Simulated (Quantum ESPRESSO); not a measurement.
# BaCo2As2: parallel and opposed starts, part 2 of 2

Does BaCo2As2 prefer parallel or opposed moments, or none?

Quantum ESPRESSO 7.5; PBE; plane waves with GBRV 1.5 PBE potentials, no spin-orbit coupling.

So far, absolute magnetization (μB): step 2 (run 1 (ferro ++)) 0.917.

### Step 3. Run 2 (antiferro +−)

Input file pw.in:

```
&CONTROL
  calculation = 'scf'
  prefix = 'pwscf'
  outdir = './tmp'
  pseudo_dir = './pseudo'
  disk_io = 'nowf'
  tprnfor = .true.
  tstress = .true.
/
&SYSTEM
  ibrav = 0
  celldm(1) = 8
  nat = 5
  ntyp = 4
  ecutwfc = 40
  ecutrho = 280
  nbnd = 37
  occupations = 'smearing'
  smearing = 'fd'
  degauss = 0.00999582
  nspin = 2
  starting_magnetization(1) = 0
  starting_magnetization(2) = 0.1176
  starting_magnetization(3) = -0.1176
  starting_magnetization(4) = 0
/
&ELECTRONS
  conv_thr = 1d-08
  electron_maxstep = 150
  mixing_beta = 0.3
/
ATOMIC_SPECIES
Ba    137.3270 ba_pbe_v1.uspp.F.UPF
Co1    58.9332 co_pbe_v1.2.uspp.F.UPF
Co2    58.9332 co_pbe_v1.2.uspp.F.UPF
As     74.9216 as_pbe_v1.uspp.F.UPF
CELL_PARAMETERS alat
  -0.4726601509553    0.4726601509553    1.4634997264498
   0.4726601509553   -0.4726601509553    1.4634997264498
   0.4726601509553    0.4726601509553   -1.4634997264498
ATOMIC_POSITIONS crystal
Ba      0.0000000000    0.0000000000    0.0000000000
Co1     0.7500000000    0.2500000000    0.5000000000
Co2     0.2500000000    0.7500000000    0.5000000000
As      0.6570818800    0.6570818800    0.0000000000
As      0.3429181200    0.3429181200    0.0000000000
K_POINTS automatic
10 10 10 0 0 0
```

Command:

```
> OMP_NUM_THREADS=1 mpirun -n 4 pw.x -nk 4 -in pw.in > pw.out
```

The log of the run:

```text
[banner, memory and clock lines left out]
Program PWSCF v.7.5 starts

     Message from routine setup:
     using ibrav=0 with symmetry is DISCOURAGED, use correct ibrav instead

     bravais-lattice index     =            0
     lattice parameter (alat)  =       8.0000  a.u.
     unit-cell volume          =     669.6079 (a.u.)^3
     number of atoms/cell      =            5
     number of atomic types    =            4
     number of electrons       =        54.00
     number of Kohn-Sham states=           37
     kinetic-energy cutoff     =      40.0000  Ry
     charge density cutoff     =     280.0000  Ry
     scf convergence threshold =      1.0E-08
     mixing beta               =       0.3000
     number of iterations used =            8  plain     mixing
     Exchange-correlation= SLA  PW   PBE  PBE
                           (   1   4   3   4   0   0   0)

     celldm(1)=   8.000000  celldm(2)=   0.000000  celldm(3)=   0.000000
     celldm(4)=   0.000000  celldm(5)=   0.000000  celldm(6)=   0.000000

     crystal axes: (cart. coord. in units of alat)
               a(1) = (  -0.472660   0.472660   1.463500 )
               a(2) = (   0.472660  -0.472660   1.463500 )
               a(3) = (   0.472660   0.472660  -1.463500 )

     reciprocal axes: (cart. coord. in units 2 pi/alat)
               b(1) = ( -0.000000  1.057843  0.341647 )
               b(2) = (  1.057843 -0.000000  0.341647 )
               b(3) = (  1.057843  1.057843  0.000000 )

     PseudoPot. # 1 for Ba read from file:
     ba_pbe_v1.uspp.F.UPF
     Pseudo is Ultrasoft + core correction, Zval = 10.0

     PseudoPot. # 2 for Co read from file:
     co_pbe_v1.2.uspp.F.UPF
     Pseudo is Ultrasoft + core correction, Zval = 17.0

     PseudoPot. # 3 for Co read from file:
     co_pbe_v1.2.uspp.F.UPF
     Pseudo is Ultrasoft + core correction, Zval = 17.0

     PseudoPot. # 4 for As read from file:
     as_pbe_v1.uspp.F.UPF
     Pseudo is Ultrasoft + core correction, Zval =  5.0

     atomic species   valence    mass     pseudopotential
     Ba               10.00   137.32700     Ba( 1.00)
     Co1              17.00    58.93320     Co( 1.00)
     Co2              17.00    58.93320     Co( 1.00)
     As                5.00    74.92160     As( 1.00)

     Starting magnetic structure
     atomic species   magnetization
     Ba              0.000
     Co1             0.118
     Co2            -0.118
     As              0.000

      8 Sym. Ops. (no inversion) found

   Cartesian axes

     site n.     atom                  positions (alat units)
         1        Ba     tau(   1) = (   0.0000000   0.0000000   0.0000000  )
         2        Co1    tau(   2) = (   0.0000000   0.4726602   0.7317499  )
         3        Co2    tau(   3) = (   0.4726602   0.0000000   0.7317499  )
         4        As     tau(   4) = (  -0.0000000   0.0000000   1.9232783  )
         5        As     tau(   5) = (   0.0000000   0.0000000   1.0037211  )

     number of k points=   102  Fermi-Dirac smearing, width (Ry)=  0.0100

     Number of k-points >= 100: set verbosity='high' to print them.

     Dense  grid:    53007 G-vectors     FFT dimensions: (  72,  72,  72)

     Smooth grid:    22875 G-vectors     FFT dimensions: (  54,  54,  54)

     Check: negative core charge=   -0.000011
     Generating pointlists ...
     new r_m :   0.3347 (alat units)  2.6773 (a.u.) for type    1
     new r_m :   0.2249 (alat units)  1.7996 (a.u.) for type    2
     new r_m :   0.2249 (alat units)  1.7996 (a.u.) for type    3
     new r_m :   0.2249 (alat units)  1.7996 (a.u.) for type    4

     Initial potential from superposition of free atoms

     starting charge      51.9845, renormalised to      54.0000

     negative rho (up, down):  4.902E-02 4.902E-02
     Starting wfcs are   47 randomized atomic wfcs

     Self-consistent Calculation

     iteration #  1     ecut=    40.00 Ry     beta= 0.30
     Davidson diagonalization with overlap
     ethr =  1.00E-02,  avg # of iterations =  3.3

     negative rho (up, down):  4.488E-02 4.488E-02

     total energy              =    -739.83138614 Ry
     estimated scf accuracy    <      21.62430047 Ry

     total magnetization       =    -0.00 Bohr mag/cell
     absolute magnetization    =     2.96 Bohr mag/cell

     iteration #  2     ecut=    40.00 Ry     beta= 0.30
     Davidson diagonalization with overlap
     ethr =  1.00E-02,  avg # of iterations =  3.0

     negative rho (up, down):  4.426E-02 4.427E-02

     total energy              =    -746.95213676 Ry
     estimated scf accuracy    <      30.85124280 Ry

     total magnetization       =    -0.00 Bohr mag/cell
     absolute magnetization    =     0.23 Bohr mag/cell

     [... further iterations left out ...]

     iteration # 33     ecut=    40.00 Ry     beta= 0.30
     Davidson diagonalization with overlap
     ethr =  7.63E-11,  avg # of iterations =  3.6

     negative rho (up, down):  4.261E-02 4.261E-02

     total energy              =    -748.01870258 Ry
     estimated scf accuracy    <       0.00000003 Ry

     total magnetization       =    -0.00 Bohr mag/cell
     absolute magnetization    =     0.00 Bohr mag/cell

     iteration # 34     ecut=    40.00 Ry     beta= 0.30
     Davidson diagonalization with overlap
     ethr =  6.25E-11,  avg # of iterations =  1.5

     negative rho (up, down):  4.260E-02 4.260E-02

     Magnetic moment per site  (integrated on atomic sphere of radius R)
     atom   1 (R=0.335)  charge=  7.9683  magn= -0.0000
     atom   2 (R=0.225)  charge= 15.2639  magn= -0.0004
     atom   3 (R=0.225)  charge= 15.2640  magn= -0.0001
     atom   4 (R=0.225)  charge=  2.3910  magn=  0.0000
     atom   5 (R=0.225)  charge=  2.3910  magn=  0.0000

     End of self-consistent calculation

     Number of k-points >= 100: set verbosity='high' to print the bands.

     the Fermi energy is    11.4260 ev

!    total energy              =    -748.01870259 Ry
     estimated scf accuracy    <          7.1E-09 Ry
     smearing contrib. (-TS)   =      -0.02128673 Ry
     internal energy E=F+TS    =    -747.99741585 Ry

     The total energy is F=E-TS. E is the sum of the following terms:
     one-electron contribution =    -602.46529348 Ry
     hartree contribution      =     325.93413393 Ry
     xc contribution           =    -156.52363610 Ry
     ewald contribution        =    -314.94262020 Ry

     total magnetization       =    -0.00 Bohr mag/cell
     absolute magnetization    =     0.00 Bohr mag/cell

     convergence has been achieved in  34 iterations

     negative rho (up, down):  4.260E-02 4.260E-02

     Forces acting on atoms (cartesian axes, Ry/au):

     atom    1 type  1   force =     0.00000000    0.00000000   -0.00000000
     atom    2 type  2   force =    -0.00000000    0.00000000    0.00000000
     atom    3 type  3   force =     0.00000000    0.00000000    0.00000000
     atom    4 type  4   force =    -0.00000000    0.00000000   -0.02659290
     atom    5 type  4   force =     0.00000000   -0.00000000    0.02659290

     Total force =     0.037608     Total SCF correction =     0.000045

     Computing stress (Cartesian axis) and pressure

     negative rho (up, down):  4.260E-02 4.260E-02
          total   stress  (Ry/bohr**3)                   (kbar)     P=       17.65
   0.00009509  -0.00000000   0.00000000           13.99       -0.00        0.00
   0.00000000   0.00009509   0.00000000            0.00       13.99        0.00
   0.00000000  -0.00000000   0.00016967            0.00       -0.00       24.96
```

It took 16 min on 4 MPI ranks of Arm Neoverse V1, shared host; peak memory 1.1 GiB; 66 min of CPU time.

Spin moment in the atom's sphere by atom:

```csv
atom,spin moment in the atom's sphere (μB)
Ba1,0.0000
Co2,-0.0004
Co3,-0.0001
As4,0.0000
As5,0.0000
```

This step gave:

- smearing term TS: 0.2896 eV
- pressure: 1.764 GPa
- magnetization: 0 μB
- absolute magnetization: 0 μB
- final state: non-magnetic

### Step 4. Run 3 (no spin polarisation)

pw.in, as its differences from that of step 3:

```diff
@@ -13,3 +13,3 @@
   nat = 5
-  ntyp = 4
+  ntyp = 3
   ecutwfc = 40
@@ -20,7 +20,2 @@
   degauss = 0.00999582
-  nspin = 2
-  starting_magnetization(1) = 0
-  starting_magnetization(2) = 0.1176
-  starting_magnetization(3) = -0.1176
-  starting_magnetization(4) = 0
 /
@@ -33,4 +28,3 @@
 Ba    137.3270 ba_pbe_v1.uspp.F.UPF
-Co1    58.9332 co_pbe_v1.2.uspp.F.UPF
-Co2    58.9332 co_pbe_v1.2.uspp.F.UPF
+Co     58.9332 co_pbe_v1.2.uspp.F.UPF
 As     74.9216 as_pbe_v1.uspp.F.UPF
@@ -42,4 +36,4 @@
 Ba      0.0000000000    0.0000000000    0.0000000000
-Co1     0.7500000000    0.2500000000    0.5000000000
-Co2     0.2500000000    0.7500000000    0.5000000000
+Co      0.7500000000    0.2500000000    0.5000000000
+Co      0.2500000000    0.7500000000    0.5000000000
 As      0.6570818800    0.6570818800    0.0000000000
```

The log of the run:

```text
     [... lines left out ...]
Program PWSCF v.7.5 starts
     [... lines left out ...]
     number of atoms/cell      =            5
     [... lines left out ...]
     number of electrons       =        54.00
     number of Kohn-Sham states=           37
     kinetic-energy cutoff     =      40.0000  Ry
     charge density cutoff     =     280.0000  Ry
     scf convergence threshold =      1.0E-08
     [... lines left out ...]
     16 Sym. Ops., with inversion, found
     [... lines left out ...]
     number of k points=   102  Fermi-Dirac smearing, width (Ry)=  0.0100
     [... lines left out ...]
     iteration # 17     ecut=    40.00 Ry     beta= 0.30
     [... lines left out ...]
     the Fermi energy is    11.4260 ev
!    total energy              =    -748.01871221 Ry
     estimated scf accuracy    <          2.6E-09 Ry
     smearing contrib. (-TS)   =      -0.02128666 Ry
     [... lines left out ...]
     convergence has been achieved in  17 iterations
     [... lines left out ...]
     Total force =     0.037609     Total SCF correction =     0.000032
     [... lines left out ...]
          total   stress  (Ry/bohr**3)                   (kbar)     P=       17.58
     [... lines left out ...]
```

It took 4.4 min on 4 MPI ranks; peak memory 0.84 GiB; 18 min of CPU time.

Numbers from this step:

| Item | Value |
| --- | --- |
| smearing term TS | 0.2896 eV |
| pressure | 1.758 GPa |
| final state | non-magnetic (no spin polarisation) |

### Step 5. What a mistake does

One input was spoiled on purpose, to see how the program answers.

pw.in, as its differences from that of step 4:

```diff
@@ -11,3 +11,2 @@
   ibrav = 0
-  celldm(1) = 8
   nat = 5
@@ -16,6 +15,9 @@
   ecutrho = 280
-  nbnd = 37
+  nbnd = 39
   occupations = 'smearing'
   smearing = 'fd'
-  degauss = 0.00999582
+  nspin = 2
+  starting_magnetization(1) = 0
+  starting_magnetization(2) = 0.1176
+  starting_magnetization(3) = 0
 /
@@ -23,3 +25,3 @@
   conv_thr = 1d-08
-  electron_maxstep = 150
+  electron_maxstep = 100
   mixing_beta = 0.3
@@ -30,6 +32,6 @@
 As     74.9216 as_pbe_v1.uspp.F.UPF
-CELL_PARAMETERS alat
-  -0.4726601509553    0.4726601509553    1.4634997264498
-   0.4726601509553   -0.4726601509553    1.4634997264498
-   0.4726601509553    0.4726601509553   -1.4634997264498
+CELL_PARAMETERS angstrom
+  -2.0009678431    2.0009678431    6.1956056272
+   2.0009678431   -2.0009678431    6.1956056272
+   2.0009678431    2.0009678431   -6.1956056272
 ATOMIC_POSITIONS crystal
```

The log of the run:

```text
     [... lines left out ...]
Program PWSCF v.7.5 starts
     Error in routine  set_occupations (1):
      smearing requires a value for gaussian broadening (degauss)
 %%%%%%%%%%%%%%%%%%%%%%%%%%%%%%%%%%%%%%%%%%%%%%%%%%%%%%%%%%%%%%%%%%%%%%%%%%%%%%
     stopping ...
```

The job ended after 0.52 s (4 MPI ranks; peak memory 0.05 GiB).

The program refused the input before any cycle.

The program's message: “set_occupations (1): smearing requires a value for gaussian broadening (degauss)”

The fault put into the input: smearing without a width.

### Step 6. The states side by side

An order is kept where moments of 0.15 μB or more survive with the typed signs; meshes match where a doubled cell samples the same k points as the first cell.

Orders:

```csv
start,final state,typed order kept,energy over the lowest (meV a seeded atom),largest site moment (μB),net moment (μB a cell of the first run),mesh matched,CPU time (s)
ferro ++,ferromagnetic,yes,0,0.4105,0.8332,yes,2485
antiferro +-,non-magnetic,no,3.655,0,0,yes,3941
no spin polarisation,non-magnetic,-,3.589,0,0,yes,1065
```

### Step 7. What came out

- lowest state found: ferromagnetic (from ferro ++)
- largest site moment: 0.410 μB
- state without moments: 3.59 meV a seeded atom higher

At this level spin polarisation gains little. 1 start lost its moments. Only these 3 starts were compared; other wavevectors, canted and longer-period orders were not. Energies are free energies at an electronic temperature of 1580 K, which lowers moments and differences where the moments are itinerant.

[Logs and program files are shortened in this print: banners, set-up blocks, solver, clock and traceback lines can be left out without a mark of their own.]

[Logs are printed without paths, hosts, clocks, repeated set-up lines and the standing remarks that a program may print on its own settings, such as how far it seeks lower states.]

[Hosts, paths, dates, database ids (printed as entryN), source tags and the programs' standing remarks are cut or masked in the printed files.]

[Where a cell is said to come from a database of computed structures, the database is the Materials Project.]
